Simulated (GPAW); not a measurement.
# Energy-loss spectra of Ta at finite momentum

Wanted: the plasmon energy of Ta and how it moves with q.

Calculated with GPAW 26.7.0; DFT, LDA, plane-wave PAW (GPAW data sets), scalar-relativistic, RPA, finite momentum transfer.

## 1. Set-up

The structure is cubic, space group Im-3m (No. 229). Conventional cell: a = 3.303 Å, b = 3.303 Å, c = 3.303 Å, α = 90.00°, β = 90.00°, γ = 90.00°. Nearest to Ta lie 8 Ta at 2.86 Å.

Structure file:

```
Ta
1.0
    -1.65128    1.65128    1.65128
     1.65128   -1.65128    1.65128
     1.65128    1.65128   -1.65128
Ta
1
Direct
  0.00000 0.00000 0.00000
```

## 2. Bands for the response

At the fixed density, many empty bands are solved on the mesh of the response, since the spectrum sums over them.

This step: DFT, LDA, plane-wave PAW (GPAW data sets), scalar-relativistic, bands at fixed density (GPAW 26.7.0).

nscf.py

```python
from ase.dft.bandgap import bandgap
from gpaw import GPAW, FermiDirac

calc = GPAW('gs.gpw').fixed_density(kpts={'size': (15, 15, 15), 'gamma': True}, nbands=30, convergence={'bands': 24},
                                    occupations=FermiDirac(0.05), txt='nscf.txt')
print('gap (eV)', bandgap(calc, output=None)[0])
print('direct gap (eV)', bandgap(calc, direct=True, output=None)[0])
print('top band over the Fermi level (eV)', min(calc.get_eigenvalues(kpt=k)[23] for k in range(len(calc.get_ibz_k_points()))) - calc.get_fermi_level())
calc.write('full.gpw', mode='all')
```

Launch:

```
$ OMP_NUM_THREADS=1 python nscf.py
```

Numbers of over 12 decimals in the logs are rounded to 6 here.

Log:

```text
Diagonalizing LCAO Hamiltonian
Converting LCAO to pw mode
convergence criteria:
- Maximum integral of absolute [eigenst]ate change: 4e-08 eV^2 / valence electron
maximum number of iterations: 150

SCF iterations
|iter     |      energy | eigst |  dens |
|iter:   1||             | +3.32 |       |
|iter:   2||             | +1.14 |       |
|iter:   3||             | -1.24 |       |
|iter:   4||             | -3.08 |       |
|iter:   5||             | -5.11 |       |
|iter:   6||             | -6.58 |       |
|iter:   7||             | -7.81c|       |
SCF steps: 7
  __  _  _
 | _ |_)|_||  |
 |__||  | ||/\| - 26.7.0

Versions:
  Python: 3.12.14
  ASE:    3.29.0
  Numpy:  2.5.5
  Scipy:  1.18.1
  Libxc:  7.0.0

Input parameters:
  mode=PW(ecut=500.0),
  convergence={'bands': 24},
  gpts=array([15, 15, 15]),
  kpts=MonkhorstPack(size=(15, 15, 15), gamma=True),
  maxiter=150,
  nbands=30,
  occupations=Occupations(name='fermi-dirac', width=0.05, fixmagmom=False),
  parallel={},
  xc=XC(name='LDA')

--- standard output ---
gap (eV) 0.0
direct gap (eV) 0.0
top band over the Fermi level (eV) 42.355575
```

Wall time 21 s (1 thread of Arm Neoverse V1, shared host); peak memory 0.16 GiB.

## 3. Loss at finite momentum

The inverse dielectric function at finite momentum is what electrons and inelastic X-rays measure.

This step: DFT, LDA, plane-wave PAW (GPAW data sets), scalar-relativistic, RPA, finite momentum transfer (GPAW 26.7.0).

eels.py

```python
import numpy as np
from gpaw.response.df import DielectricFunction

df = DielectricFunction('full.gpw', frequencies={'type': 'nonlinear', 'domega0': 0.03, 'omega2': 8},
                        ecut=50,
                        eta=0.15,
                        nbands=24,
                        txt='df.txt')
for i, q_c in enumerate([[0.0666666667, 0.0000000000, 0.0000000000], [0.1333333333, 0.0000000000, 0.0000000000], [0.2000000000, 0.0000000000, 0.0000000000], [0.2666666667, 0.0000000000, 0.0000000000], [0.3333333333, 0.0000000000, 0.0000000000], [0.4000000000, 0.0000000000, 0.0000000000]]):
    df.get_eels_spectrum(xc='RPA', q_c=np.array(q_c), filename=f'eels_{i}.csv')
```

Launch:

```
$ OMP_NUM_THREADS=1 python eels.py
```

Log:

```text
Using integrator: PointIntegrator
NonLinearFrequencyDescriptor(from 0.000 to 119.164 eV, 555 points)
Nonperiodic BCs:  [False False False]
Using integrator: PointIntegrator
NonLinearFrequencyDescriptor(from 0.000 to 119.164 eV, 555 points)
Nonperiodic BCs:  [False False False]
Using integrator: PointIntegrator

Calculating chi0 body with:
    Ground state adapter containing:
    Number of spins: 1
    Number of kpoints: 3375
    Number of irreducible kpoints: 120
    Number of completely occupied states: 5
    Number of partially occupied states: 8

    Linear response parametrization:
    q_c: [0.0666666667, 0.0, 0.0]
    Number of frequency points: 555
    Planewave cutoff: 50.0
    Number of bands: 24
    Number of planewaves: 13
    Broadening (eta): 0.15

Integrating chi0 body.

Symmetries of q_c:
    Direct symmetries (Uq -> q): 4
    Indirect symmetries (TUq -> q): 0
In total 4 allowed symmetries.

960 groups of equivalent kpoints. 71.555556% reduction.

Integral kind: spectral function
```

Elapsed: 70 s, on 1 thread; peak memory 0.19 GiB.

Numbers from this step:

| Property | Result |
| --- | --- |
| centre of weight of the strongest loss peak in the window | 22.50 eV |

The loss function −Im 1/ε(q,E) has structure finer than the step of the table below, so its rows give means over 2 eV, whole bins alone (the curve runs from 0 to 36 eV). Peaks (eV: height): q = 0.18 Å⁻¹ 22.4: 4.53; q = 0.36 Å⁻¹ 22.3: 3.96; q = 0.54 Å⁻¹ 22.6: 3.18; q = 0.72 Å⁻¹ 23.2: 2.44; q = 0.90 Å⁻¹ 22.9: 1.92.

The momentum lies along (0.00, 0.71, 0.71); sum at mesh points, not converged in k. Table of loss function −Im 1/ε(q,E) by energy loss; means over each step:

```tsv
energy loss (eV)	q = 0.18 Å⁻¹	q = 0.36 Å⁻¹	q = 0.54 Å⁻¹	q = 0.72 Å⁻¹	q = 0.90 Å⁻¹	q = 1.08 Å⁻¹
2	0.0473	0.0416	0.0405	0.0403	0.0421	0.0448
4	0.0611	0.0614	0.0612	0.0666	0.0769	0.0897
6	0.0593	0.0701	0.0856	0.105	0.125	0.140
8	0.168	0.171	0.170	0.174	0.180	0.182
10	0.214	0.259	0.318	0.338	0.321	0.300
12	0.304	0.304	0.296	0.312	0.336	0.330
14	0.414	0.369	0.338	0.314	0.299	0.290
16	0.414	0.429	0.416	0.391	0.361	0.342
18	0.549	0.576	0.584	0.563	0.535	0.492
20	1.61	1.49	1.36	1.20	0.998	0.828
22	3.56	3.14	2.56	1.97	1.57	1.20
24	2.27	2.36	2.31	2.06	1.67	1.30
26	0.646	0.768	0.983	1.19	1.24	1.12
28	0.244	0.315	0.412	0.560	0.694	0.714
30	0.157	0.179	0.228	0.323	0.472	0.582
32	0.0845	0.0961	0.111	0.138	0.195	0.274
34	0.213	0.212	0.221	0.237	0.259	0.297
```

## 4. Results

| Property | Result |
| --- | --- |
| centre of weight of the strongest loss peak in the window (loss at finite momentum, q = 0.18 per Å) | 22.5 eV |

At q = 0.18 Å⁻¹ the loss function has distinct maxima near 22.4 eV. Loss at finite momentum: the centre of weight of the main loss peak, taken over the points above half height, moves from 22.5 eV at q = 0.18 Å⁻¹ to 23.7 eV at 1.08 Å⁻¹. Heights and fine structure depend on the k-mesh and the broadening typed. Spin-orbit coupling is left out although heavy atoms are present. The window ends at 36 eV, and stronger loss can lie above it. 

[Machine, clock and banner lines and Python warnings are left out of the logs.]

[Logs are printed without paths, hosts, clocks, repeated set-up lines and the standing remarks that a program may print on its own settings, such as how far it seeks lower states.]

[Hosts, paths, dates, database ids (printed as entryN), source tags and the programs' standing remarks are cut or masked in the printed files.]
